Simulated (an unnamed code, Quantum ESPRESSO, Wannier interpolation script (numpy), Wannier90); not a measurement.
# Turning the moments of MnPd, part 2 of 2

The moments of MnPd are set along different axes. Does the Hall vector follow them, and does its size change?

unnamed code; PBE, plane waves, spinors with spin–orbit coupling; Wannier interpolation.

So far. Step 5 (Self-consistent run, the unnamed code): The run ends ferromagnetic, in the typed pattern. Step 6 (The Wannier set): The run wrote the overlaps, projections and energies for the next step.

### 7. Sums over the zone

Level of this step: Wannier interpolation of PBE plane-wave DFT on spinors with spin-orbit coupling, norm-conserving fully relativistic potentials; rigid bands, intrinsic parts; majority spin along the axis (Wannier interpolation script (numpy)).

The script again builds its own model from the overlaps and sums it.

berry.in reads:

```
seed = w
model = projections
fermi_energy = 17.50610
temperature = 100
threads = 2
electrons = 17
moments = 3.690 -0.000 -0.000  0.365 0.000 -0.000
meshes = 15 15 12  35 35 28  55 55 44
reduce_mesh = true
outer_window = 9.36 57.62
frozen_window = 9.36 20.51
subspace_iterations = 15
spread_steps = 150
start = atomic
broadening = 0.2
plane = -0.5 -0.5 -0.0  1 0 0  0 1 0
plane_points = 61
node_window = 0.2
node_mesh = 14
tight_binding_limit = true
bands_file = bands.tsv
path = 0 0 0  0 0.5 0  0.5 0.5 0  0 0 0  0 0 0.5  0 0.5 0.5
check_window = 1.5
```

Started as:

```
$ python berry.py berry.in
```

Log:

```text
Wannier interpolation of Berry-phase quantities

 bands 86, functions 36, k-points 100 (5 5 4), neighbours 6
 states in the outer window: 59 to 68; frozen: 20 to 24
 subspace: Omega_I = 25.4989 A^2 after 15 iterations; least singular value of the projections 4.85e-02; spread descent 45 steps; share on the trial orbitals 0.9896
 total spread 41.4861 A^2
   n      centre (A)                     spread (A^2)
   1    0.0000    0.0000    0.0000     1.4861
   2    0.0000    0.0000    0.0000     1.4861
   3    0.0000    0.0000    0.0000     1.8539
   4    0.0000    0.0000    0.0000     1.8539
   5    0.0000    0.0000    0.0000     1.8007
   6    0.0000    0.0000    0.0000     1.8007
[...]
sums are averaged over 8 operations of the point group (4 with time reversal)
 Fermi level of the model for 17 electrons at 100 K: 17.5016 eV (-5 meV from the typed one)

 bands on the path within 1.5 eV of the Fermi level: miss against the run's own, r.m.s. 17.1 meV, largest 101 meV (854 levels)
 model ready after 13 s

 anomalous Hall conductivity at the Fermi level (S/cm)
   mesh            T = 0: yz          zx          xy    |  T: yz          zx          xy       seconds   points summed
   15   15   12       -133.8         0.0         0.0  |      -191.9         0.0         0.0       3.5      2700
   35   35   28       -236.4         0.0         0.0  |      -220.2         0.0         0.0       7.8      6400
   55   55   44       -204.1         0.0         0.0  |      -216.9         0.0         0.0      25.9     21600
 mesh 15 15 12: spin Hall z:xy x:yz y:zx      74.2      43.2     -73.2; orbital     477.8     394.0    1268.4; Nernst  -0.329   0.000   0.000
 mesh 35 35 28: spin Hall z:xy x:yz y:zx      51.6     -12.9     -77.9; orbital     634.7     424.2    1316.9; Nernst  -0.267   0.000   0.000
 mesh 55 55 44: spin Hall z:xy x:yz y:zx      54.8      -8.8     -18.1; orbital     646.6     438.7    1322.1; Nernst  -0.225   0.000   0.000
 without the off-diagonal position elements, mesh 35 35 28, at T:      -212.4         0.0         0.0
 largest part removed by the averaging on the shifted mesh 15 15 12 (noise of model and mesh): ahc 12, shc 121, ohc 354

 at the Fermi level, T = 100 K: states below 17.000, density of states 0.768 /eV a cell
 anomalous Nernst conductivity yz zx xy (A/(m K)):    -0.225     0.000     0.000
 plasma energies xx yy zz (eV):    5.349    5.403    6.871
 spin moment of the model (muB):    4.390    0.000    0.000
 orbital moment about the atoms (muB):   0.0392   0.0000   0.0000
 spin Hall conductivity ((hbar/e) S/cm); rows current, columns field
   x         0.0        0.0        0.0
             0.0        0.0       -8.8
             0.0        4.9        0.0
   y         0.0        0.0     -374.3
             0.0        0.0        0.0
           -18.1        0.0        0.0
   z         0.0       54.8        0.0
          -337.8        0.0        0.0
             0.0        0.0        0.0
 orbital (atom-centred) Hall conductivity ((hbar/e) S/cm); rows current, columns field
   x         0.0        0.0        0.0
             0.0        0.0      438.7
             0.0    -1329.8        0.0
   y         0.0        0.0     -246.2
             0.0        0.0        0.0
          1322.1        0.0        0.0
   z         0.0      646.6        0.0
          -666.7        0.0        0.0
             0.0        0.0        0.0
[...]
curvature map on 61 x 61 points: largest |Omega| x y z (A^2)        6.9        8.0        0.0

 touching points of neighbouring bands within 0.2 eV: 14 found (5 s; the search isn't exhaustive)
    k (fractional)              lower band  E-EF (eV)  Chern number
   0.0000  -0.4852   0.4140       18       0.109 line or unresolved
  -0.0667   0.5000  -0.5000       17       0.193 line or unresolved
   0.4413  -0.3529   0.0000       16      -0.067       +1
   0.5000  -0.4862  -0.2677       16       0.129 line or unresolved
  -0.5000  -0.0477   0.4408       16      -0.013 line or unresolved
   0.0000  -0.4872  -0.3964       18       0.139 line or unresolved
   0.4413   0.3529   0.0000       16      -0.067       +1
  -0.5000  -0.1042  -0.4181       16      -0.059 line or unresolved
  -0.5000   0.0917  -0.4215       16      -0.041 line or unresolved
   0.5000   0.0533   0.4325       16       0.000 line or unresolved
  -0.5000   0.0347   0.4260       17       0.021 line or unresolved
  -0.5000   0.0311  -0.4262       17       0.016 line or unresolved
  -0.4577  -0.0352   0.5000       17      -0.160       -1
   0.5000  -0.0413   0.4165       17       0.044 line or unresolved

 done after 66 s
```

The job ended after 66 s (2 threads of Arm Neoverse V2, shared host; peak memory 0.43 GiB).

The model follows the run's bands within 1.5 eV of the Fermi energy to 17 meV r.m.s. and 101 meV at worst, inside the 50 and 400 meV that were set as limits.

On the meshes from coarse to fine the Hall conductivity along the spin axis at 100 K reads -192, -220 and -217 S/cm. The last step changes it by about 1 %.

On the meshes from coarse to fine the spin Hall component x:yz at 100 K reads 43, -13 and -9 (hbar/e) S/cm. The value is small, and the last step changes it by about 4.

T = 100 K, mesh [55, 55, 44]. The anomalous Hall conductivity, yz by shift of the Fermi energy, zero at the neutral filling:

| shift of the Fermi energy (eV) | anomalous Hall conductivity, yz (S/cm) |
| --- | --- |
| -1.50 | -754 |
| -1.40 | -1736 |
| -1.35 | -2020 |
| -1.25 | -1552 |
| -1.20 | -1264 |
| -1.10 | -894 |
| -1.00 | -739 |
| -0.95 | -739 |
| -0.85 | -532 |
| -0.75 | -320 |
| -0.70 | -292 |
| -0.60 | -205 |
| -0.55 | -61.3 |
| -0.45 | -115 |
| -0.35 | -151 |
| -0.30 | -250 |
| -0.20 | -390 |
| -0.10 | -303 |
| -0.05 | -237 |
| 0.00 | -217 |
| 0.05 | -154 |
| 0.10 | -87.8 |
| 0.20 | -40.7 |
| 0.30 | -43.1 |
| 0.35 | -43.4 |
| 0.45 | -61.4 |
| 0.55 | -230 |
| 0.60 | -152 |
| 0.70 | -271 |
| 0.75 | -230 |
| 0.85 | -114 |
| 0.95 | -207 |
| 1.00 | -231 |
| 1.10 | -307 |
| 1.20 | -558 |
| 1.25 | -499 |
| 1.35 | -481 |
| 1.40 | -270 |
| 1.50 | -327 |

T = 100 K, mesh [55, 55, 44]. Spin Hall conductivity, x:yz against shift of the Fermi energy, zero at the neutral filling:

shift of the Fermi energy (eV), spin Hall conductivity, x:yz ((hbar/e) S/cm) and a bar from the least value:
```
    -1.50        463 ###############
    -1.40        852 #########################
    -1.30       1034 ##############################
    -1.20        719 ######################
    -1.10        692 #####################
    -1.00        752 ######################
    -0.90        524 ################
    -0.80        401 #############
    -0.65        228 ########
    -0.55        180 #######
    -0.45        114 #####
    -0.35         51 ####
    -0.25        -83 
    -0.15        -48 #
    -0.05         -9 ##
     0.00         -9 ##
     0.05        -14 ##
     0.15         18 ###
     0.25         28 ###
     0.35         27 ###
     0.45        -11 ##
     0.55         -4 ##
     0.65         45 ###
     0.80        -24 ##
     0.90        -29 #
     1.00         19 ###
     1.10         83 ####
     1.20         34 ###
     1.30        -70 
     1.40         27 ###
     1.50        -24 ##
```

### 8. The runs together

| run | Hall conductivity along the spin axis (S/cm) | miss along the path near the Fermi energy, r.m.s. (eV) | Hall vector (S/cm) |
| --- | --- | --- | --- |
| spin along (0.00, 0.00, 1.00) | -295 | 0.0171 | (0, 0, -295) |
| spin along (1.00, 0.00, 0.00) | -217 | 0.0171 | (-217, 0, 0) |

### 9. Summary of results

```
Hall conductivity along the spin axis, spin along (0.00, 0.00, 1.00) : -295 S/cm, in doubt
Hall conductivity along the spin axis, spin along (1.00, 0.00, 0.00) : -217 S/cm
```

What this shows: The part along the spin axis is -295 and -217 S/cm for the axes in turn, a spread of 26 % of the largest, against a last mesh step of up to 14 S/cm. In doubt for spin along (0.00, 0.00, 1.00): the Hall value (on a common mesh another Wannier model of this state gives 68.3 against -309 for one component) and the spin Hall value (its sign changes between the meshes; on the coarsest mesh the averaging over the point group removed a part that isn't small against it). In doubt for spin along (1.00, 0.00, 0.00): the spin Hall value (the coarsest mesh lies far off, so two meshes alone agree; on the coarsest mesh the averaging over the point group removed a part that isn't small against it). Some of the Wannier steps also ran the program's own minimisation, which isn't used in the sums. The free energy is lowest for spin along (0.00, 0.00, 1.00), by 0.061 meV a cell; on these meshes that difference is a rough guide at best. Only the intrinsic part is computed; wherever there are carriers, scattering adds side-jump and skew parts of either sign. The typed magnetic state was kept; it was not shown to be the lowest, and a real sample may order otherwise.

[Logs and program files are shortened in this print: banners, set-up blocks, solver, clock and traceback lines can be left out without a mark of their own.]

[Logs are printed without paths, hosts, clocks, repeated set-up lines and the standing remarks that a program may print on its own settings, such as how far it seeks lower states.]

[Hosts, paths, dates, database ids (printed as entryN), source tags and the programs' standing remarks are cut or masked in the printed files.]

[Where a cell is said to come from a database of computed structures, the database is the Materials Project.]

[Lattice constants of own cells that a recipe calls measured were typed without a cited source.]

[This study's Quantum ESPRESSO runs used version 7.5.]
